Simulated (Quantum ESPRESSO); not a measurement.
# Angle-resolved view of monolayer TiSeS

Aim: the bands that angle-resolved photoemission would see on monolayer TiSeS, and the vacuum level.

Main program and level: Quantum ESPRESSO 7.5; DFT, PBEsol, plane waves, ultrasoft GBRV pseudopotentials, scalar-relativistic.

## (1) Set-up

It takes space group P3m1 (No. 156, trigonal). The conventional cell has a = 3.488 Å, b = 3.488 Å, c = 6.182 Å, α = 90.00°, β = 90.00°, γ = 120.00°. Se has 3 Ti at 2.57 Å nearest. Ti has 3 S at 2.41 Å and 3 Se at 2.57 Å nearest. S has 3 Ti at 2.41 Å nearest. Farther neighbours and most contacts between anions are not listed.

## (2) The crystal that the slab is cut from

The crystal itself, as given and without relaxation, is the reference for what the surface changes.

Contents of scf.in:

```
&control
  calculation = 'scf'
  prefix = 'pes'
  outdir = './tmp'
  pseudo_dir = './pp'
  tprnfor = .true.
  tstress = .true.
/
&system
  ibrav = 0
  nat = 3
  ntyp = 3
  ecutwfc = 40.0
  ecutrho = 200.0
  occupations = 'smearing'
  nbnd = 16
  smearing = 'fd'
  degauss = 0.00367
/
&electrons
  conv_thr = 1.8e-08
  mixing_beta = 0.5
  electron_maxstep = 120
/
ATOMIC_SPECIES
Se 78.9710 se_pbesol_v1.uspp.F.UPF
Ti 47.8670 ti_pbesol_v1.4.uspp.F.UPF
S 32.0600 s_pbesol_v1.4.uspp.F.UPF
CELL_PARAMETERS angstrom
 3.488267980 0.000000000 0.000000000
 -1.744133990 3.020928686 0.000000000
 0.000000000 0.000000000 6.181893750
ATOMIC_POSITIONS crystal
Se 0.666666667 0.333333333 0.243210680
Ti 0.333333333 0.666666667 0.985976800
S 0.000000000 0.000000000 0.770813510
K_POINTS automatic
6 6 4 0 0 0
```

Launch:

```sh
> OMP_NUM_THREADS=1 mpirun -n 4 pw.x -nk 4 -in scf.in > scf.out
```

Log:

```text
Program PWSCF v.7.5 starts

     This program is part of the open-source Quantum ESPRESSO suite
     for quantum simulation of materials; please cite
         "P. Giannozzi et al., J. Phys.:Condens. Matter 21 395502 (2009);
         "P. Giannozzi et al., J. Phys.:Condens. Matter 29 465901 (2017);
         "P. Giannozzi et al., J. Chem. Phys. 152 154105 (2020);
          URL
     in publications or presentations arising from this work. More details at

     Parallel version (MPI & OpenMP), running on       4 processor cores
     Number of MPI processes:                 4
     Threads/MPI process:                     1

     MPI processes distributed on     1 nodes
     10496 MiB available memory on the printing compute node when the environment starts

     Current dimensions of program PWSCF are:
     Max number of different atomic species (ntypx) = 10
     Max number of k-points (npk) =  40000
     Max angular momentum in pseudopotentials (lmaxx) =  4
     Message from routine setup:
     using ibrav=0 with symmetry is DISCOURAGED, use correct ibrav instead

     K-points division:     npool     =       4
     Subspace diagonalization in iterative solution of the eigenvalue problem:
     a serial algorithm will be used

     G-vector sticks info
     --------------------
     sticks:   dense  smooth     PW     G-vecs:    dense   smooth      PW
     Sum         595     475    151                20975    14993    2577

     Using Slab Decomposition

     bravais-lattice index     =            0
     lattice parameter (alat)  =       6.5919  a.u.
     unit-cell volume          =     439.6109 (a.u.)^3
     number of atoms/cell      =            3
     number of atomic types    =            3
     number of electrons       =        24.00
     number of Kohn-Sham states=           16
     kinetic-energy cutoff     =      40.0000  Ry
     charge density cutoff     =     200.0000  Ry
     scf convergence threshold =      1.8E-08
     mixing beta               =       0.5000
     number of iterations used =            8  plain     mixing
     Exchange-correlation= SLA  PW   PSX  PSC
                           (   1   4  10   8   0   0   0)

     celldm(1)=   6.591871  celldm(2)=   0.000000  celldm(3)=   0.000000
     celldm(4)=   0.000000  celldm(5)=   0.000000  celldm(6)=   0.000000

     crystal axes: (cart. coord. in units of alat)
               a(1) = (   1.000000   0.000000   0.000000 )
               a(2) = (  -0.500000   0.866025   0.000000 )
               a(3) = (   0.000000   0.000000   1.772196 )

     reciprocal axes: (cart. coord. in units 2 pi/alat)
               b(1) = (  1.000000  0.577350 -0.000000 )
               b(2) = (  0.000000  1.154701  0.000000 )
               b(3) = (  0.000000 -0.000000  0.564272 )

     PseudoPot. # 1 for Se read from file:
     ./pp/se_pbesol_v1.uspp.F.UPF
     Pseudo is Ultrasoft + core correction, Zval =  6.0
     Generated by new atomic code, or converted to UPF format
     Using radial grid of  877 points,  6 beta functions with:
                l(1) =   0
                l(2) =   0
                l(3) =   1
                l(4) =   1
                l(5) =   2
                l(6) =   2
     Q(r) pseudized with  8 coefficients,  rinner =    1.300   1.300   1.300
                                                       1.300   1.300

     PseudoPot. # 2 for Ti read from file:
     ./pp/ti_pbesol_v1.4.uspp.F.UPF
     Pseudo is Ultrasoft + core correction, Zval = 12.0
     Generated by new atomic code, or converted to UPF format
     Using radial grid of  851 points,  6 beta functions with:
                l(1) =   0
                l(2) =   0
                l(3) =   1
                l(4) =   1
                l(5) =   2
                l(6) =   2
     Q(r) pseudized with  6 coefficients,  rinner =    1.000   1.000   1.000
                                                       1.000   1.000

     PseudoPot. # 3 for S  read from file:
     ./pp/s_pbesol_v1.4.uspp.F.UPF
     Pseudo is Ultrasoft + core correction, Zval =  6.0
     Generated by new atomic code, or converted to UPF format
     Using radial grid of  907 points,  6 beta functions with:
                l(1) =   0
                l(2) =   0
                l(3) =   1
                l(4) =   1
                l(5) =   2
                l(6) =   2
     Q(r) pseudized with  8 coefficients,  rinner =    1.300   1.300   1.300
                                                       1.300   1.300

     atomic species   valence    mass     pseudopotential
     Se                6.00    78.97100     Se( 1.00)
     Ti               12.00    47.86700     Ti( 1.00)
     S                 6.00    32.06000     S ( 1.00)

      6 Sym. Ops. (no inversion) found

   Cartesian axes

     site n.     atom                  positions (alat units)
         1        Se     tau(   1) = (   0.5000000   0.2886751   0.4310169  )
         2        Ti     tau(   2) = (  -0.0000000   0.5773503   1.7473439  )
         3        S      tau(   3) = (   0.0000000   0.0000000   1.3660324  )

     number of k points=    24  Fermi-Dirac smearing, width (Ry)=  0.0037
                       cart. coord. in units 2pi/alat
        k(    1) = (   0.0000000   0.0000000   0.0000000), wk =   0.0138889
        k(    2) = (   0.0000000   0.0000000   0.1410679), wk =   0.0277778
        k(    3) = (   0.0000000   0.0000000  -0.2821359), wk =   0.0138889
        k(    4) = (   0.0000000   0.1924501   0.0000000), wk =   0.0833333
        k(    5) = (   0.0000000   0.1924501   0.1410679), wk =   0.0833333
        k(    6) = (   0.0000000   0.1924501  -0.2821359), wk =   0.0833333
        k(    7) = (   0.0000000   0.3849002   0.0000000), wk =   0.0833333
        k(    8) = (   0.0000000   0.3849002   0.1410679), wk =   0.0833333
        k(    9) = (   0.0000000   0.3849002  -0.2821359), wk =   0.0833333
        k(   10) = (   0.0000000  -0.5773503   0.0000000), wk =   0.0416667
        k(   11) = (   0.0000000  -0.5773503   0.1410679), wk =   0.0833333
        k(   12) = (   0.0000000  -0.5773503  -0.2821359), wk =   0.0416667
        k(   13) = (   0.1666667   0.2886751   0.0000000), wk =   0.0833333
        k(   14) = (   0.1666667   0.2886751   0.1410679), wk =   0.1666667
        k(   15) = (   0.1666667   0.2886751  -0.2821359), wk =   0.0833333
        k(   16) = (   0.1666667   0.4811252   0.0000000), wk =   0.1666667
        k(   17) = (   0.1666667   0.4811252   0.1410679), wk =   0.1666667
        k(   18) = (   0.1666667   0.4811252  -0.2821359), wk =   0.1666667
        k(   19) = (   0.3333333   0.5773503   0.0000000), wk =   0.0277778
[...]
iteration #  6     ecut=    40.00 Ry     beta= 0.50
     Davidson diagonalization with overlap
     ethr =  7.59E-06,  avg # of iterations =  2.2

     negative rho (up, down):  1.293E-03 0.000E+00

     total cpu time spent up to now is        3.3 secs

     total energy              =    -186.73224856 Ry
     estimated scf accuracy    <       0.00077225 Ry

     iteration #  7     ecut=    40.00 Ry     beta= 0.50
     Davidson diagonalization with overlap
     ethr =  3.22E-06,  avg # of iterations =  2.7

     negative rho (up, down):  1.283E-03 0.000E+00

     total cpu time spent up to now is        3.5 secs

     total energy              =    -186.73233875 Ry
     estimated scf accuracy    <       0.00001099 Ry

     iteration #  8     ecut=    40.00 Ry     beta= 0.50
     Davidson diagonalization with overlap
     ethr =  4.58E-08,  avg # of iterations =  6.3

     negative rho (up, down):  1.281E-03 0.000E+00

     total cpu time spent up to now is        3.9 secs

     total energy              =    -186.73235434 Ry
     estimated scf accuracy    <       0.00003262 Ry

     iteration #  9     ecut=    40.00 Ry     beta= 0.50
     Davidson diagonalization with overlap
     ethr =  4.58E-08,  avg # of iterations =  1.8

     negative rho (up, down):  1.280E-03 0.000E+00

     total cpu time spent up to now is        4.2 secs

     total energy              =    -186.73235471 Ry
     estimated scf accuracy    <       0.00000494 Ry

     iteration # 10     ecut=    40.00 Ry     beta= 0.50
     Davidson diagonalization with overlap
     ethr =  2.06E-08,  avg # of iterations =  3.6

     negative rho (up, down):  1.280E-03 0.000E+00

     total cpu time spent up to now is        4.5 secs

     total energy              =    -186.73235572 Ry
     estimated scf accuracy    <       0.00000021 Ry

     iteration # 11     ecut=    40.00 Ry     beta= 0.50
     Davidson diagonalization with overlap
     ethr =  8.79E-10,  avg # of iterations =  6.9

     negative rho (up, down):  1.280E-03 0.000E+00

     total cpu time spent up to now is        5.0 secs

     total energy              =    -186.73235596 Ry
     estimated scf accuracy    <       0.00000012 Ry

     iteration # 12     ecut=    40.00 Ry     beta= 0.50
     Davidson diagonalization with overlap
     ethr =  5.07E-10,  avg # of iterations =  1.6

     negative rho (up, down):  1.280E-03 0.000E+00

     total cpu time spent up to now is        5.2 secs

     End of self-consistent calculation

          k = 0.0000 0.0000 0.0000 (  1919 PWs)   bands (ev):

   -50.4114 -26.7427 -26.7229 -26.7229  -6.8091  -5.4402   1.8501   4.2210
     4.2210   6.5204   7.2995   7.2995   7.3962   7.3962   7.8843  10.4996

          k = 0.0000 0.0000 0.1411 (  1890 PWs)   bands (ev):

   -50.4114 -26.7427 -26.7229 -26.7229  -6.7264  -5.5787   2.2596   4.2302
     4.2302   5.6278   7.2536   7.2536   7.3929   7.3929   8.1573  10.5801

          k = 0.0000 0.0000-0.2821 (  1896 PWs)   bands (ev):

   -50.4114 -26.7427 -26.7229 -26.7229  -6.6214  -5.7373   2.8729   4.2395
     4.2395   4.7032   7.2098   7.2098   7.3886   7.3886   8.2847  10.6609

          k = 0.0000 0.1925 0.0000 (  1897 PWs)   bands (ev):

   -50.4091 -26.7498 -26.7371 -26.7290  -6.5090  -5.3506   2.2254   3.6421
     4.2979   5.3132   6.3234   6.5594   7.4970   8.2206   8.2684   9.9572

          k = 0.0000 0.1925 0.1411 (  1891 PWs)   bands (ev):

   -50.4091 -26.7498 -26.7371 -26.7290  -6.4334  -5.4661   2.5323   3.6091
     4.2869   5.1903   6.1411   6.3494   7.4840   8.2498   8.6191   9.7857

          k = 0.0000 0.1925-0.2821 (  1884 PWs)   bands (ev):

   -50.4091 -26.7498 -26.7371 -26.7290  -6.3292  -5.6121   3.1551   3.2979
     4.3081   5.2160   5.5775   6.2901   7.5111   8.2329   8.7577   9.7184

          k = 0.0000 0.3849 0.0000 (  1870 PWs)   bands (ev):

   -50.4045 -26.8028 -26.7411 -26.7263  -5.7872  -5.1773   2.5803   3.2068
     3.4297   4.3384   5.5258   5.7631   7.2375   8.3856   8.6137  10.3315

          k = 0.0000 0.3849 0.1411 (  1869 PWs)   bands (ev):

   -50.4045 -26.8028 -26.7411 -26.7263  -5.7557  -5.2120   2.3981   3.0801
     3.7127   4.2974   5.8469   5.8513   7.1031   8.4107   8.8064   9.8796

          k = 0.0000 0.3849-0.2821 (  1878 PWs)   bands (ev):

[...]
k = 0.0000-0.5774 0.0000 (  1850 PWs)   bands (ev):

[...]
k = 0.0000-0.5774 0.1411 (  1878 PWs)   bands (ev):

[...]
k = 0.0000-0.5774-0.2821 (  1876 PWs)   bands (ev):

[...]
k = 0.1667 0.2887 0.0000 (  1879 PWs)   bands (ev):

[...]
k = 0.1667 0.2887 0.1411 (  1879 PWs)   bands (ev):

[...]
k = 0.1667 0.2887-0.2821 (  1878 PWs)   bands (ev):

[...]
k = 0.1667 0.4811 0.0000 (  1881 PWs)   bands (ev):

[...]
k = 0.1667 0.4811 0.1411 (  1876 PWs)   bands (ev):

[...]
k = 0.1667 0.4811-0.2821 (  1876 PWs)   bands (ev):

[...]
k = 0.3333 0.5774 0.0000 (  1872 PWs)   bands (ev):

[...]
k = 0.3333 0.5774 0.1411 (  1881 PWs)   bands (ev):

[...]
k = 0.3333 0.5774-0.2821 (  1872 PWs)   bands (ev):

   -50.4010 -26.7983 -26.7943 -26.7183  -5.1071  -5.0399   2.6015   2.7746
     3.0000   4.0465   4.7645   4.7805   8.0071   8.2877   8.3854  10.1106

          k = 0.0000-0.1925 0.1411 (  1891 PWs)   bands (ev):

   -50.4091 -26.7498 -26.7371 -26.7290  -6.4280  -5.4746   2.5727   3.5736
     4.3195   5.3357   5.9646   6.2638   7.5242   8.2066   8.4660   9.8820

          k = 0.0000-0.3849 0.1411 (  1869 PWs)   bands (ev):

   -50.4045 -26.8028 -26.7411 -26.7263  -5.7054  -5.2764   2.5333   3.0530
     3.9461   4.3410   5.2054   5.7537   7.2488   8.4068   8.5223  10.4497

          k =-0.1667-0.4811 0.1411 (  1876 PWs)   bands (ev):

   -50.4022 -26.8153 -26.7610 -26.7209  -5.2777  -5.1619   2.2213   2.8486
     3.9259   4.2912   4.6371   5.0239   7.7701   8.3159   8.5623   9.8757

     the Fermi energy is     7.0410 ev

!    total energy              =    -186.73235595 Ry
     estimated scf accuracy    <       0.00000001 Ry
     smearing contrib. (-TS)   =      -0.00070100 Ry
     internal energy E=F+TS    =    -186.73165496 Ry

     The total energy is F=E-TS. E is the sum of the following terms:
     one-electron contribution =     -91.21473706 Ry
     hartree contribution      =      52.96140870 Ry
     xc contribution           =     -55.60184834 Ry
     ewald contribution        =     -92.87647826 Ry

     convergence has been achieved in  12 iterations

     negative rho (up, down):  1.280E-03 0.000E+00

     Forces acting on atoms (cartesian axes, Ry/au):

     atom    1 type  1   force =     0.00000000   -0.00000000    0.00355464
     atom    2 type  2   force =     0.00000000    0.00000000   -0.00676515
     atom    3 type  3   force =     0.00000000    0.00000000    0.00321050

     Total force =     0.008289     Total SCF correction =     0.000146

     Computing stress (Cartesian axis) and pressure

     negative rho (up, down):  1.280E-03 0.000E+00
          total   stress  (Ry/bohr**3)                   (kbar)     P=      -28.57
  -0.00026279   0.00000000   0.00000000          -38.66        0.00        0.00
   0.00000000  -0.00026279   0.00000000            0.00      -38.66        0.00
   0.00000000   0.00000000  -0.00005698            0.00        0.00       -8.38

     XML data file, charge density, pseudopotentials, collected wavefunctions

     Called by init_run:

     Called by electrons:

     Called by c_bands:

     Called by *egterg:

     Called by h_psi:
                                        0.00s GPU  (     356 calls)

     General routines

     Parallel routines

=------------------------------------------------------------------------------=
   JOB DONE.
=------------------------------------------------------------------------------=
```

Run time: 6.4 s. Hardware: 4 MPI ranks of Intel Xeon Platinum 8488C (Sapphire Rapids), shared host; 25 s of CPU time.

Numbers from this step:

* free energy: -2540.6231 eV
* Fermi energy: 7.041 eV
* pressure: -2.857 GPa

The run ends at a pressure of -2.86 GPa, with forces up to 0.17 eV/Å.

[end of part 1 of 8]

[Logs are printed without paths, hosts, clocks, repeated set-up lines and the standing remarks that a program may print on its own settings, such as how far it seeks lower states.]

[Hosts, paths, dates, database ids (printed as entryN), source tags and the programs' standing remarks are cut or masked in the printed files.]

[Maps of the electrostatic potential energy from the unnamed code leave out the sawtooth potential of an applied field or a dipole correction, so their vacuum need not be flat; work functions include it.]
